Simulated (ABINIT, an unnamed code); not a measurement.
# Converging GW for LiBr (Fm-3m) in ABINIT, part 2 of 2

Wanted: a converged G0W0 gap of LiBr (Fm-3m), or an estimate of the limit.

ABINIT 10.8.3.22 (patched build); PBE and many-body steps on it, plane waves. Known limits of the many-body steps: not at the basis limit; no spin-orbit coupling; coarse k mesh.

So far. Step 3 (Screening, 4×4×4 mesh, 20 bands, screening to 76.2 eV): Local fields lower ε∞ by 15 %. On a Γ-centred mesh this coarse the value itself is usually too large, while a short band sum pulls it down. Step 4 (20 bands, 76.2 eV): The gap on the mesh goes from 4.94 eV to 6.84 eV, a correction of +1.90 eV.

## 6. 55 bands, 141.5 eV

This step: G0W0 on PBE, plane waves, norm-conserving pseudopotentials.

The input, run.abi:

```
acell 3*1.0 Angstrom
rprim 
  0.000000000000 2.750650000000 2.750650000000
  2.750650000000 0.000000000000 2.750650000000
  2.750650000000 2.750650000000 0.000000000000
ntypat 2
znucl 3 35
natom 2
typat 1 2
xred 
  0.000000000000 0.000000000000 0.000000000000
  0.500000000000 0.500000000000 0.500000000000
pp_dirpath "pseudos"
pseudos "Li.upf, Br.upf"
ecut 33
ngkpt 4 4 4
nshiftk 1
shiftk 0 0 0
kptopt 1
chksymbreak 0
istwfk *1
occopt 1
irdwfk 1
optdriver 4
nband 55
gwcalctyp 0
ecutsigx 33
symsigma 1
nkptgw 1
kptgw 
  0.0000000000 0.0000000000 0.0000000000
bdgw 
  3 9
ecuteps 5.2
irdscr 1
ppmodel 1
indata_prefix "in"
outdata_prefix "out"
tmpdata_prefix "tmp"
```

Started as:

```bash
> abinit run.abi > log
```

Numbers of over 12 decimals in the logs are rounded to 6 here.

What it wrote:

```text
.Version 10.8.3.22 of ABINIT. v10.8.2 released Aug 2026.

 Symmetries : space group Fm -3 m (#225); Bravais cF (face-center cubic)
[... echo of the input left out ...]
== DATASET  1 ==================================================================
-   mpi_nproc: 1, omp_nthreads: -1 (-1 if OMP is not activated)

--- !DatasetInfo
iteration_state: {dtset: 1, }
dimensions: {natom: 2, nkpt: 8, mband: 55, nsppol: 1, nspinor: 1, nspden: 1, mpw: 2637, }
cutoff_energies: {ecut:  33.0, pawecutdg:  -1.0, }
electrons: {nelect:   1.00000000E+01, charge:   0.00000000E+00, occopt:   1.00000000E+00, tsmear:   1.00000000E-02, }

 SIGMA: Calculation of the GW corrections

 Based on a program developped by R.W. Godby, V. Olevano, G. Onida, and L. Reining.
 Incorporated in ABINIT by V. Olevano, G.-M. Rignanese, and M. Torrent.
.Using double precision arithmetic ; gwpc =  8

[... cell and pseudopotentials left out ...]
--------------------------------------------------------------------------------

 ==== K-mesh for the wavefunctions ====
 Number of points in the irreducible wedge :     8
[... list of points left out ...]
 Together with 48 symmetry operations and time-reversal symmetry
 yields    64 points in the full Brillouin Zone.

 ==== Q-mesh for screening function ====
 Number of points in the irreducible wedge :     8
[... list of points left out ...]
 Together with 48 symmetry operations and time-reversal symmetry
 yields    64 points in the full Brillouin Zone.

 vcoul_init : cutoff-mode = AUXILIARY_FUNCTION
 q-points for optical limit:   1
     1)      0.000010    0.000020    0.000030
 setmesh: FFT mesh size selected  =    40x   40x   40
          total number of points  =        64000

 Number of electrons calculated from density =   10.0000; Expected =   10.0000
[...]
number of q-points in BZ                           64
 number of frequencies for dSigma/dE                 9
 frequency step for dSigma/dE [eV]                0.25
 number of omega for Sigma on real axis              0
 max omega for Sigma on real axis  [eV]           0.00
 zcut for avoiding poles [eV]                     0.10

 EPSILON^-1 parameters (SCR file):
 dimension of the eps^-1 matrix on file            169
 dimension of the eps^-1 matrix used               169
 number of plane-waves for wavefunctions          2637
 number of bands                                    55
 number of q-points in IBZ                           8
 number of frequencies                               2
 number of real frequencies                          1
 number of imag frequencies                          1

 matrix elements of self-energy operator (all in [eV])

 Perturbative Calculation

--- !SelfEnergy_ee
iteration_state: {dtset: 1, }
kpoint     : [   0.000,    0.000,    0.000, ]
spin       : 1
KS_gap     :    4.938
QP_gap     :    6.946
Delta_QP_KS:    2.008
data: !SigmaeeData |
     Band     E0 <VxcDFT>   SigX SigC(E0)      Z dSigC/dE  Sig(E)    E-E0       E
        3   0.621 -13.199 -16.749   2.044   0.808  -0.237 -14.416  -1.217  -0.596
        4   0.621 -13.199 -16.749   2.044   0.808  -0.237 -14.416  -1.217  -0.596
        5   0.621 -13.199 -16.749   2.044   0.808  -0.237 -14.416  -1.217  -0.596
        6   5.559  -8.498  -4.276  -3.281   0.841  -0.189  -7.707   0.791   6.350
        7  11.140  -8.410  -3.721  -3.527   0.835  -0.198  -7.440   0.971  12.111
        8  11.140  -8.410  -3.721  -3.527   0.835  -0.198  -7.440   0.971  12.111
        9  11.140  -8.410  -3.721  -3.527   0.835  -0.198  -7.440   0.971  12.111

== END DATASET(S) ==============================================================
================================================================================

 -outvars: echo values of variables after computation  --------
           etotal      0.0000000000E+00
            nband          55
             nkpt           8
          spgroup         225
 [... the other variables as echoed above ...]

 Calculation completed.
```

Numbers from this step:

- G0W0 gap on the points computed: 6.946 eV
- starting gap on the mesh: 4.938 eV
- k of the valence top: 0, 0, 0
- k of the conduction bottom: 0, 0, 0
- Z at the valence top: 0.808
- Z at the conduction bottom: 0.841
- least direct G0W0 gap on the computed points: 6.946 eV

Against G0W0 in ABINIT (4×4×4 mesh, 20 bands, screening to 76.2 eV, Godby-Needs plasmon pole), the gap moves by +0.108 eV.

## 7. Screening, 4×4×4 mesh, 129 bands, screening to 217.7 eV

This step: RPA screening on PBE, plane waves, norm-conserving pseudopotentials.

run.abi: that of step 6 with these lines changed.

```diff
@@ -23,15 +23,8 @@
 irdwfk 1
-optdriver 4
-nband 55
-gwcalctyp 0
-ecutsigx 33
-symsigma 1
-nkptgw 1
-kptgw 
-  0.0000000000 0.0000000000 0.0000000000
-bdgw 
-  3 9
-ecuteps 5.2
-irdscr 1
-ppmodel 1
+optdriver 3
+nband 129
+ecuteps 8
+inclvkb 2
+awtr 1
+symchi 1
 indata_prefix "in"
```

Started as:

```bash
> abinit run.abi > log
```

What it wrote:

```text
.Version 10.8.3.22 of ABINIT. v10.8.2 released Aug 2026.

 Symmetries : space group Fm -3 m (#225); Bravais cF (face-center cubic)
[... echo of the input left out ...]
== DATASET  1 ==================================================================
-   mpi_nproc: 1, omp_nthreads: -1 (-1 if OMP is not activated)

--- !DatasetInfo
iteration_state: {dtset: 1, }
dimensions: {natom: 2, nkpt: 8, mband: 129, nsppol: 1, nspinor: 1, nspden: 1, mpw: 2637, }
cutoff_energies: {ecut:  33.0, pawecutdg:  -1.0, }
[...]
--------------------------------------------------------------------------------
[... chi0 elements left out ...]
 For q-point:  0.000010 0.000020 0.000030
  dielectric constant =   3.3214
  dielectric constant without local fields =   3.9328

  Average fulfillment of the sum rule on Im[epsilon] for q-point    1 :     89.66  [%]
[... wings left out ...]
  q-point number  2        q = ( 0.250000, 0.000000, 0.000000) [r.l.u.]
--------------------------------------------------------------------------------
[... chi0 elements left out ...]
  Average fulfillment of the sum rule on Im[epsilon] for q-point    2 :     95.81  [%]

 [... 6 further q-points ...]
```

Numbers from this step:

```
ε∞ with local fields, on this mesh, along the program's q direction : 3.321
the same without local fields                                       : 3.933
plasma frequency                                                    : 18.20 eV
plane waves in the screening matrix                                 : 307
```

## 8. 129 bands, 217.7 eV

This step: G0W0 on PBE, plane waves, norm-conserving pseudopotentials.

run.abi: that of step 7 with these lines changed.

```diff
@@ -23,8 +23,15 @@
 irdwfk 1
-optdriver 3
+optdriver 4
 nband 129
+gwcalctyp 0
+ecutsigx 33
+symsigma 1
+nkptgw 1
+kptgw 
+  0.0000000000 0.0000000000 0.0000000000
+bdgw 
+  3 9
 ecuteps 8
-inclvkb 2
-awtr 1
-symchi 1
+irdscr 1
+ppmodel 1
 indata_prefix "in"
```

Started as:

```bash
> abinit run.abi > log
```

What it wrote:

```text
.Version 10.8.3.22 of ABINIT. v10.8.2 released Aug 2026.

 Symmetries : space group Fm -3 m (#225); Bravais cF (face-center cubic)
[... echo of the input left out ...]
== DATASET  1 ==================================================================
-   mpi_nproc: 1, omp_nthreads: -1 (-1 if OMP is not activated)

--- !DatasetInfo
iteration_state: {dtset: 1, }
dimensions: {natom: 2, nkpt: 8, mband: 129, nsppol: 1, nspinor: 1, nspden: 1, mpw: 2637, }
cutoff_energies: {ecut:  33.0, pawecutdg:  -1.0, }
[...]
7  11.140  -8.410  -3.721  -3.713   0.832  -0.202  -7.598   0.813  11.953
        8  11.140  -8.410  -3.721  -3.713   0.832  -0.202  -7.598   0.813  11.953
        9  11.140  -8.410  -3.721  -3.713   0.832  -0.202  -7.598   0.813  11.953

== END DATASET(S) ==============================================================
================================================================================

 -outvars: echo values of variables after computation  --------
           etotal      0.0000000000E+00
            nband         129
             nkpt           8
          spgroup         225
 [... the other variables as echoed above ...]

 Calculation completed.
```

This step gave:

```yaml
g0w0_gap_on_the_points_computed: 7.076 eV
starting_gap_on_the_mesh: 4.938 eV
k_of_the_valence_top: 0, 0, 0
k_of_the_conduction_bottom: 0, 0, 0
least_direct_g0w0_gap_on_the_computed_points: 7.076 eV
```

Against G0W0 in ABINIT (4×4×4 mesh, 55 bands, screening to 141.5 eV, Godby-Needs plasmon pole), the gap moves by +0.130 eV.

## 9. Side by side

```
                run   mesh  bands  screening cutoff (eV)  DFT gap (eV)  gap on the mesh (eV)  direct (eV)  ε∞ used
  20 bands, 76.2 eV  4×4×4     20                   76.2         4.938                 6.838        6.838     3.31
 55 bands, 141.5 eV  4×4×4     55                  141.5         4.938                 6.946        6.946     3.32
129 bands, 217.7 eV  4×4×4    129                  217.7         4.938                 7.076        7.076     3.32
```

## 10. Summary of results

```
20 bands, 76.2 eV   : 6.838 eV
55 bands, 141.5 eV  : 6.946 eV
129 bands, 217.7 eV : 7.076 eV
known limits        : not at the basis limit; no spin-orbit coupling; coarse k mesh
```

In words: From the first rung to the last the gap moves by +0.24 eV. The steps are not yet shrinking, so no limit is drawn. In the G0W0 runs levels were corrected at 1 k point alone, so a gap called «on the mesh» is the least over those, and an edge elsewhere would be missed. The 4×4×4 mesh is coarse for this cell, which bears on the long-range parts of exchange and screening. The many-body steps are scalar-relativistic: spin-orbit coupling is not in them.

[Paths, hosts, dates, memory and timing lines, banners, echoed tables and standing remarks are left out of the program output.]

[Logs are printed without paths, hosts, clocks, repeated set-up lines and the standing remarks that a program may print on its own settings, such as how far it seeks lower states.]

[Runs of the session that timed out or met a known fault of the program may be left out.]

[Hosts, paths, dates, database ids (printed as entryN), source tags and the programs' standing remarks are cut or masked in the printed files.]

[G0W0 gaps are taken among the corrected bands and points alone; a level outside them can change the order at an edge.]

[Where the unnamed code stands beside ABINIT at settings called matched, ABINIT's density can come from a denser mesh and the files from another edition; pairs whose starting gaps differed by over 0.03 eV were left out, so agreement reads better than it is.]
